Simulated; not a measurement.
## MgF2 (Sellaite, P4_2/mnm): zone-centre modes under pressure

Aim: how do the optical modes of MgF2 (Sellaite, P4_2/mnm) move with volume?

Program: an electronic-structure code. Level of theory: DFT LDA, scalar-relativistic, plane waves, PAW; PAW set soft_1. Results are calculated unless marked as measured.

Most raw output is cut from this account.

## Step 1: The structure

Symmetry: P4_2/mnm, No. 136, tetragonal system. Conventional cell: a = 4.625 Å, b = 4.625 Å, c = 3.052 Å, α = 90.00°, β = 90.00°, γ = 90.00°. Nearest to F lie 3 Mg at 1.98 to 2.00 Å. Nearest to Mg lie 6 F at 1.98 to 2.00 Å. Farther neighbours and most contacts between anions are not listed.

## Step 2: Bringing the structure to rest

Harmonic phonons are second derivatives at a point where the forces vanish, and they are wanted at zero stress, so atoms and cell are relaxed first.

The input, input.yaml:

```yaml
crystal:
  lattice:
    - [4.625, 0.0, 0.0]
    - [0.0, 4.625, 0.0]
    - [0.0, 0.0, 3.052]
  atoms:
    - { symbol: F, position: [0.303, 0.303, 0.0] }
    - { symbol: F, position: [0.197, 0.803, 0.5] }
    - { symbol: F, position: [0.697, 0.697, 0.0] }
    - { symbol: F, position: [0.803, 0.197, 0.5] }
    - { symbol: Mg, position: [0.0, 0.0, 0.0] }
    - { symbol: Mg, position: [0.5, 0.5, 0.5] }
kpoints:
  mp_grid: { grid: [6, 6, 8] }
hamiltonian:
  xc: lda
  pseudopotentials: { kind: paw, paw: { folder: soft_1 }, xc_functional: pbe }
scf:
  occupations: { method: gaussian, width: 0.02 }
output:
  forces: true
  stress: true
  eigenvalues: true
relax:
  adjacent_minimum: "off"
  f_tol: 0.005
  max_steps: 80
  cell: { stress_tol: 0.05 }
```

Command:

```sh
$ dft run input.yaml --threads 4 --pin off --max-ram 16384MiB --backend cpu --events-out ev --progress --plain --runs-dir out
```

It took 5.1 s on 4 threads of Intel Xeon 6975P-C (Granite Rapids), shared host; peak memory 0.45 GiB; 18 s of CPU time.

The steps of the relaxation:

| step | energy less that of the first step (eV) | largest force component (eV/Å) | pressure (GPa) | volume (Å³) |
| --- | --- | --- | --- | --- |
| 1 | 0.0000 | 0.0415 | -4.38 | 65.28 |
| 2 | -0.0257 | 0.0171 | -2.81 | 64.31 |
| 3 | -0.0462 | 0.0052 | 0.13 | 62.65 |
| 4 | -0.0461 | 0.0056 | 0.03 | 62.70 |
| 5 | -0.0460 | 0.0006 | 0.00 | 62.72 |
| 6* | -0.0382 | 0.0005 | -0.25 | 62.72 |
| 7 | -0.0388 | 0.0006 | 0.00 | 62.58 |
| 8* | -0.0382 | 0.0006 | -0.01 | 62.58 |

Relaxation steps marked * repeat the geometry before them on a plane-wave basis chosen anew for their cell, so energy and pressure can jump there.

Forces are held to the 16 operations that the run works with; a distortion that breaks them can't arise in this run.

```
conventional cell, symmetrised  before  after  change
                         a (Å)   4.625  4.557  -1.5 %
                         b (Å)   4.625  4.557  -1.5 %
                         c (Å)   3.052  3.014  -1.3 %
              volume (Å³/atom)   10.88  10.43  -4.1 %
```

The relaxed structure:

```cif
data_structure
_symmetry_space_group_name_H-M 'P 1'
_symmetry_Int_Tables_number 1
_cell_length_a 4.5571
_cell_length_b 4.5571
_cell_length_c 3.0136
_cell_angle_alpha 90.000
_cell_angle_beta 90.000
_cell_angle_gamma 90.000
_cell_volume 62.58
loop_
_atom_site_label
_atom_site_type_symbol
_atom_site_fract_x
_atom_site_fract_y
_atom_site_fract_z
_atom_site_occupancy
F1 F 0.30299 0.30299 0.00000 1
F2 F 0.19701 0.80299 0.50000 1
F3 F 0.69701 0.69701 0.00000 1
F4 F 0.80299 0.19701 0.50000 1
Mg5 Mg 0.00000 0.00000 0.00000 1
Mg6 Mg 0.50000 0.50000 0.50000 1
```

This step gave:

```yaml
pressure: -0.01102 GPa
gap_on_the_k_mesh: 7.081 eV
volume_per_atom: 10.43 Å³
```

In this step the volume went from 10.88 to 10.43 Å³/atom.

## Step 3: Tight relaxation

Phonons need small forces and stress, so the relaxation is finished with tight tolerances on 8×8×8 k points.

The input, input.yaml:

```yaml
crystal:
  lattice:
    - [4.5570840272, 0.0, 0.0]
    - [0.0, 4.5570840272, 0.0]
    - [0.0, 0.0, 3.0136406216]
  atoms:
    - { symbol: F, position: [0.3029892288, 0.3029892288, 0.0] }
    - { symbol: F, position: [0.1970107712, 0.8029892288, 0.5] }
    - { symbol: F, position: [0.6970107712, 0.6970107712, 0.0] }
    - { symbol: F, position: [0.8029892288, 0.1970107712, 0.5] }
    - { symbol: Mg, position: [0.0, 0.0, 0.0] }
    - { symbol: Mg, position: [0.5, 0.5, 0.5] }
kpoints:
  mp_grid: { grid: [8, 8, 8] }
hamiltonian:
  xc: lda
  pseudopotentials: { kind: paw, paw: { folder: soft_1 }, xc_functional: pbe }
scf:
  occupations: { method: fixed }
output:
  forces: true
  stress: true
  eigenvalues: true
relax:
  adjacent_minimum: "off"
  f_tol: 0.001
  max_steps: 60
  cell: { stress_tol: 0.01 }
```

The job ended after 2.8 s (4 threads; peak memory 0.47 GiB).

Little changed from the start: no atom moved by 0.005 Å and no cell edge by 0.1 %.

Numbers from this step:

| Property | Result |
| --- | --- |
| pressure | -0.007391 GPa |
| gap on the k-mesh | 7.082 eV |

The largest force component left is 0.35 meV/Å and the pressure is -0.007 GPa, within the tolerances set. The cell now holds 10.43 Å³/atom.

## Step 4: Modes at rest

The modes at rest are the reference of the series, and the response to a field gives the dielectric tensor and the Born charges.

input.yaml, the sections that differ from step 3:

```yaml
crystal:
  lattice:
    - [4.5569928734, 0.0, 0.0]
    - [0.0, 4.5569928734, 0.0]
    - [0.0, 0.0, 3.013657839]
  atoms:
    - { symbol: F, position: [0.3029935299, 0.3029935299, 0.0] }
    - { symbol: F, position: [0.1970064701, 0.8029935299, 0.5] }
    - { symbol: F, position: [0.6970064701, 0.6970064701, 0.0] }
    - { symbol: F, position: [0.8029935299, 0.1970064701, 0.5] }
    - { symbol: Mg, position: [0.0, 0.0, 0.0] }
    - { symbol: Mg, position: [0.5, 0.5, 0.5] }
output:
  eigenvalues: true
phonons:
  method: dfpt
  dielectric: true
  rigid_motions: translations
  raman: true
# kpoints, hamiltonian, scf: as in step 3
# relax: removed
```

It took 2 min on 4 threads; peak memory 2 GiB; 7.6 min of CPU time.

Numbers from this step:

- sum-rule residual before enforcement: 2.48e-5 eV/Å²
- miss of the charge sum rule: 6.11e-5 e
- point group: 4/mmm
- highest optical mode at the zone centre (no LO-TO term): 523.8 cm⁻¹
- lowest optical zone-centre mode: 74.82 cm⁻¹
- mean high-frequency dielectric constant: 2.058
- largest Born charge (third of the trace): 1.994 e
- mean static dielectric constant: 5.241
- top of the zone-centre spectrum with the field: 632.4 cm⁻¹

Without the LO-TO term. Patterns of degenerate modes are one choice out of their space. The modes at Γ (shares of kinetic energy by element, %):

| mode | frequency (cm⁻¹) | symmetry | F % | Mg % |
| --- | --- | --- | --- | --- |
| 1 | 0.0 | acoustic | 61 | 39 |
| 2 | 0.0 | acoustic | 61 | 39 |
| 3 | 0.0 | acoustic | 61 | 39 |
| 4 | 74.8 | B1g | 100 | 0 |
| 5 | 200.7 | B1u | 47 | 53 |
| 6 | 235.3 | Eu | 73 | 27 |
| 7 | 235.3 | Eu | 73 | 27 |
| 8 | 287.3 | A2g | 100 | 0 |
| 9 | 303.2 | Eg | 100 | 0 |
| 10 | 303.2 | Eg | 100 | 0 |
| 11 | 421.9 | A2u | 39 | 61 |
| 12 | 424.0 | A1g | 100 | 0 |
| 13 | 424.6 | Eu | 1 | 99 |
| 14 | 424.6 | Eu | 1 | 99 |
| 15 | 445.9 | B1u | 53 | 47 |
| 16 | 477.0 | Eu | 65 | 35 |
| 17 | 477.0 | Eu | 65 | 35 |
| 18 | 523.8 | B2g | 100 | 0 |

Displacements in mode 4 (74.8 cm⁻¹), the largest set to 1:
```
F1   1.00 -1.00  0.00
F2  -1.00 -1.00  0.00
F3  -1.00  1.00  0.00
F4   1.00  1.00  0.00
Mg5  0.00  0.00  0.00
Mg6  0.00  0.00  0.00
```

Displacements in mode 6 (235.3 cm⁻¹), the largest set to 1:
```
F1   1.00 -0.84  0.00
F2  -0.55  0.00  0.00
F3   1.00 -0.84  0.00
F4  -0.55  0.00  0.00
Mg5 -0.52  0.74  0.00
Mg6 -0.18  0.56  0.00
```

Optical modes at the zone centre, without and with the macroscopic field of the longitudinal modes; each column is sorted by frequency, so a row need not hold one and the same mode. Modes with and without the field, by row:

```
rank among optical modes  no field (cm⁻¹)  q along (1, 0, 0) (cm⁻¹)  q along (0, 0, 1) (cm⁻¹)
                       1             74.8                      74.8                      74.8
                       2            200.7                     200.7                     200.7
                       3            235.3                     235.3                     235.3
                       4            235.3                     287.3                     235.3
                       5            287.3                     291.9                     287.3
                       6            303.2                     303.2                     303.2
                       7            303.2                     303.2                     303.2
                       8            421.9                     421.9                       424
                       9              424                       424                     424.6
                      10            424.6                     424.6                     424.6
                      11            424.6                     425.7                     445.9
                      12            445.9                     445.9                       477
                      13              477                       477                       477
                      14              477                     523.8                     523.8
                      15            523.8                     632.4                     627.3
```

Born charge (rows field, columns displacement) (e), principal values of the symmetric part by kind of site:

| atom | atoms with these values | low | middle | high | mean |
| --- | --- | --- | --- | --- | --- |
| F1 | 4 | -1.18 | -1.03 | -0.78 | -1.00 |
| Mg5 | 2 | 1.92 | 2.00 | 2.06 | 1.99 |

In full for Mg5:

```
1.96 0.04 0.00
0.04 1.96 0.00
0.00 0.00 2.06
```

High-frequency dielectric tensor:

```
2.05 0.00 0.00
0.00 2.05 0.00
0.00 0.00 2.08
```

Static dielectric tensor (ions relaxed, fixed cell):

```
5.56 0.00 0.00
0.00 5.56 0.00
0.00 0.00 4.61
```

Transverse modes. Infrared lines, with heights relative to the strongest:

```csv
position (cm⁻¹),relative intensity
75,0.0
201,0.0
235,43
287,0.0
303,0.0
422,79
424,0.0
425,2.4
446,0.0
477,100
524,0.0
```

Activity x (w_L - w)^4 (n + 1)/w, 532 nm, 300 K; modes without the macroscopic field alone. Raman lines, with heights relative to the strongest:

```
position (cm⁻¹)  relative intensity
             75                 2.7
            201                 0.0
            235                 0.0
            287                 0.0
            303                  54
            422                 0.0
            424                 100
            425                 0.0
            446                 0.0
            477                 0.0
            524                 0.0
```

Before it was imposed, the acoustic sum rule was missed by 2.5e-5 eV/Å² and the charge sum rule by 6.1e-5 e. Small misses are needed for a sound result but don't prove that mesh and cutoff are converged. The lowest optical mode is real, 74.8 cm⁻¹.

## Step 5: Relaxation of a member: 1.06 times the volume at rest

The cell is set to 1.06 times the volume at rest, and shape and atoms relax at that volume.

input.yaml, the sections that differ from step 4:

```yaml
crystal:
  lattice:
    - [4.6522039217, 0.0, 0.0]
    - [0.0, 4.6522039217, 0.0]
    - [0.0, 0.0, 3.0650602814]
  atoms:
    - { symbol: F, position: [0.3037430964, 0.3037430964, 0.0] }
    - { symbol: F, position: [0.1962569036, 0.8037430964, 0.5] }
    - { symbol: F, position: [0.6962569036, 0.6962569036, 0.0] }
    - { symbol: F, position: [0.8037430964, 0.1962569036, 0.5] }
    - { symbol: Mg, position: [0.0, 0.0, 0.0] }
    - { symbol: Mg, position: [0.5, 0.5, 0.5] }
output:
  forces: true
  stress: true
  eigenvalues: true
relax:
  adjacent_minimum: "off"
  f_tol: 0.001
  max_steps: 60
  cell: { stress_tol: 0.01, fix: [volume] }
# kpoints, hamiltonian, scf: as in step 4
# phonons: removed
```

Run time: 6.2 s. Hardware: 4 threads; peak memory 0.48 GiB; 23 s of CPU time.

The steps of the relaxation:

```
step  energy less that of the first step (eV)  largest force component (eV/Å)  pressure (GPa)  volume (Å³)
   1                                   0.0000                          0.0220           -5.76        66.34
   2                                  -0.0001                          0.0174           -5.75        66.34
   3                                  -0.0003                          0.0003           -5.69        66.34
   4                                  -0.0003                          0.0001           -5.69        66.34
  5*                                  -0.0003                          0.0001           -5.69        66.34
   6                                  -0.0003                          0.0000           -5.69        66.34
  7*                                  -0.0003                          0.0000           -5.69        66.34
```

Relaxation steps marked * repeat the geometry before them on a plane-wave basis chosen anew for their cell, so energy and pressure can jump there.

Forces are held to the 16 operations that the run works with; a distortion that breaks them can't arise in this run.

| conventional cell, symmetrised | before | after | change |
| --- | --- | --- | --- |
| a (Å) | 4.652 | 4.656 | +0.1 % |
| b (Å) | 4.652 | 4.656 | +0.1 % |
| c (Å) | 3.065 | 3.061 | -0.1 % |
| volume (Å³/atom) | 11.06 | 11.06 | -0.0 % |

Final coordinates:

```xyz
6
Lattice="4.6556 0.0000 0.0000 0.0000 4.6556 0.0000 0.0000 0.0000 3.0606" Properties=species:S:1:pos:R:3 pbc="T T T"
F     1.4162    1.4162    0.0000
F     0.9116    3.7440    1.5303
F     3.2394    3.2394    0.0000
F     3.7440    0.9116    1.5303
Mg    0.0000    0.0000    0.0000
Mg    2.3278    2.3278    1.5303
```

Numbers from this step:

```yaml
pressure: -5.688 GPa
gap_on_the_k_mesh: 6.689 eV
volume_per_atom: 11.06 Å³
```

The largest force component left is 0.0036 meV/Å, at a pressure of -5.69 GPa.

## Step 6: Modes of this member: 1.06 times the volume at rest

The zone-centre modes follow for 1.06 times the volume at rest, with the response to a field.

input.yaml, the sections that differ from step 5:

```yaml
crystal:
  lattice:
    - [4.6556192126, 0.0, 0.0]
    - [0.0, 4.6556192126, 0.0]
    - [0.0, 0.0, 3.0605649684]
  atoms:
    - { symbol: F, position: [0.3041890244, 0.3041890244, 0.0] }
    - { symbol: F, position: [0.1958109756, 0.8041890244, 0.5] }
    - { symbol: F, position: [0.6958109756, 0.6958109756, 0.0] }
    - { symbol: F, position: [0.8041890244, 0.1958109756, 0.5] }
    - { symbol: Mg, position: [0.0, 0.0, 0.0] }
    - { symbol: Mg, position: [0.5, 0.5, 0.5] }
output:
  eigenvalues: true
phonons:
  method: dfpt
  dielectric: true
  rigid_motions: translations
# kpoints, hamiltonian, scf: as in step 5
# relax: removed
```

Elapsed: 46 s, on 4 threads; peak memory 1.9 GiB.

Numbers from this step:

```yaml
sum_rule_residual_before_enforcement: 1.25e-4 eV/Å²
miss_of_the_charge_sum_rule: 6.34e-5 e
highest_optical_mode_at_the_zone_centre_no_lo_to_term: 479.6 cm⁻¹
lowest_optical_zone_centre_mode: 102.1 cm⁻¹
mean_high_frequency_dielectric_constant: 2.047
largest_born_charge_third_of_the_trace: 2.011 e
mean_static_dielectric_constant: 5.590
top_of_the_zone_centre_spectrum_with_the_field: 595.1 cm⁻¹
```

Without the LO-TO term. Patterns of degenerate modes are one choice out of their space. Modes at Γ, with each element's share of the kinetic energy:

```csv
mode,frequency (cm⁻¹),symmetry,F %,Mg %
1,0.0,acoustic,61,39
2,0.0,acoustic,61,39
3,0.0,acoustic,61,39
4,102.1,B1g,100,0
5,199.3,B1u,45,55
6,236.6,Eu,72,28
7,236.6,Eu,72,28
8,275.3,Eg,100,0
9,275.3,Eg,100,0
10,278.1,A2g,100,0
11,376.7,A1g,100,0
12,378.3,Eu,18,82
13,378.3,Eu,18,82
14,382.1,A2u,39,61
15,399.1,B1u,55,45
16,425.6,Eu,49,51
17,425.6,Eu,49,51
18,479.6,B2g,100,0
```

Displacements in mode 4 (102.1 cm⁻¹), the largest set to 1:
```
F1  -1.00  1.00  0.00
F2   1.00  1.00  0.00
F3   1.00 -1.00  0.00
F4  -1.00 -1.00  0.00
Mg5  0.00  0.00  0.00
Mg6  0.00  0.00  0.00
```

Displacements in mode 7 (236.6 cm⁻¹), the largest set to 1:
```
F1   1.00 -0.81  0.00
F2  -0.60 -0.07  0.00
F3   1.00 -0.81  0.00
F4  -0.60 -0.07  0.00
Mg5 -0.51  0.77  0.00
Mg6 -0.12  0.59  0.00
```

Transverse modes. Infrared lines, with heights relative to the strongest:

```csv
position (cm⁻¹),relative intensity
102,0.0
199,0.0
237,55
275,0.0
278,0.0
377,0.0
378,57
382,100
399,0.0
426,74
480,0.0
```

Without the LO-TO term the lowest optical mode is real, 102 cm⁻¹, and the highest lies at 479.6 cm⁻¹.

## Step 7: A member of the series: 0.9 times the volume at rest

The cell is set to 0.9 times the volume at rest, and shape and atoms relax at that volume.

input.yaml, the sections that differ from step 6:

```yaml
crystal:
  lattice:
    - [4.3910435542, 0.0, 0.0]
    - [0.0, 4.3910435542, 0.0]
    - [0.0, 0.0, 2.9211755766]
  atoms:
    - { symbol: F, position: [0.3019314388, 0.3019314388, 0.0] }
    - { symbol: F, position: [0.1980685612, 0.8019314388, 0.5] }
    - { symbol: F, position: [0.6980685612, 0.6980685612, 0.0] }
    - { symbol: F, position: [0.8019314388, 0.1980685612, 0.5] }
    - { symbol: Mg, position: [0.0, 0.0, 0.0] }
    - { symbol: Mg, position: [0.5, 0.5, 0.5] }
output:
  forces: true
  stress: true
  eigenvalues: true
relax:
  adjacent_minimum: "off"
  f_tol: 0.001
  max_steps: 60
  cell: { stress_tol: 0.01, fix: [volume] }
# kpoints, hamiltonian, scf: as in step 6
# phonons: removed
```

Wall time 3 s (4 threads); peak memory 0.46 GiB; 11 s of CPU time.

Little changed from the start: no atom moved by 0.005 Å and no cell edge by 0.1 %.

Numbers from this step:

| Property | Result |
| --- | --- |
| pressure | 14.84 GPa |
| gap on the k-mesh | 7.856 eV |
| volume per atom | 9.387 Å³ |

The largest force component left is 0.38 meV/Å, at a pressure of 14.84 GPa.

## Step 8: Zone-centre modes of the member: 0.9 times the volume at rest

The zone-centre modes follow for 0.9 times the volume at rest, with the response to a field.

input.yaml, the sections that differ from step 7:

```yaml
crystal:
  lattice:
    - [4.3893271372, 0.0, 0.0]
    - [0.0, 4.3893271372, 0.0]
    - [0.0, 0.0, 2.9234606357]
  atoms:
    - { symbol: F, position: [0.3017238918, 0.3017238918, 0.0] }
    - { symbol: F, position: [0.1982761082, 0.8017238918, 0.5] }
    - { symbol: F, position: [0.6982761082, 0.6982761082, 0.0] }
    - { symbol: F, position: [0.8017238918, 0.1982761082, 0.5] }
    - { symbol: Mg, position: [0.0, 0.0, 0.0] }
    - { symbol: Mg, position: [0.5, 0.5, 0.5] }
output:
  eigenvalues: true
phonons:
  method: dfpt
  dielectric: true
  rigid_motions: translations
# kpoints, hamiltonian, scf: as in step 7
# relax: removed
```

It took 41 s on 4 threads; peak memory 1.7 GiB.

This step gave:

```yaml
sum_rule_residual_before_enforcement: 9.54e-5 eV/Å²
miss_of_the_charge_sum_rule: 6.07e-5 e
highest_optical_mode_at_the_zone_centre_no_lo_to_term: 612.3 cm⁻¹
lowest_optical_zone_centre_mode: -79.75 cm⁻¹
mean_high_frequency_dielectric_constant: 2.078
largest_born_charge_third_of_the_trace: 1.961 e
top_of_the_zone_centre_spectrum_with_the_field: 734.3 cm⁻¹
```

[end of part 1 of 2]

[Logs are printed without paths, hosts, clocks, repeated set-up lines and the standing remarks that a program may print on its own settings, such as how far it seeks lower states.]

[Hosts, paths, dates, database ids (printed as entryN), source tags and the programs' standing remarks are cut or masked in the printed files.]
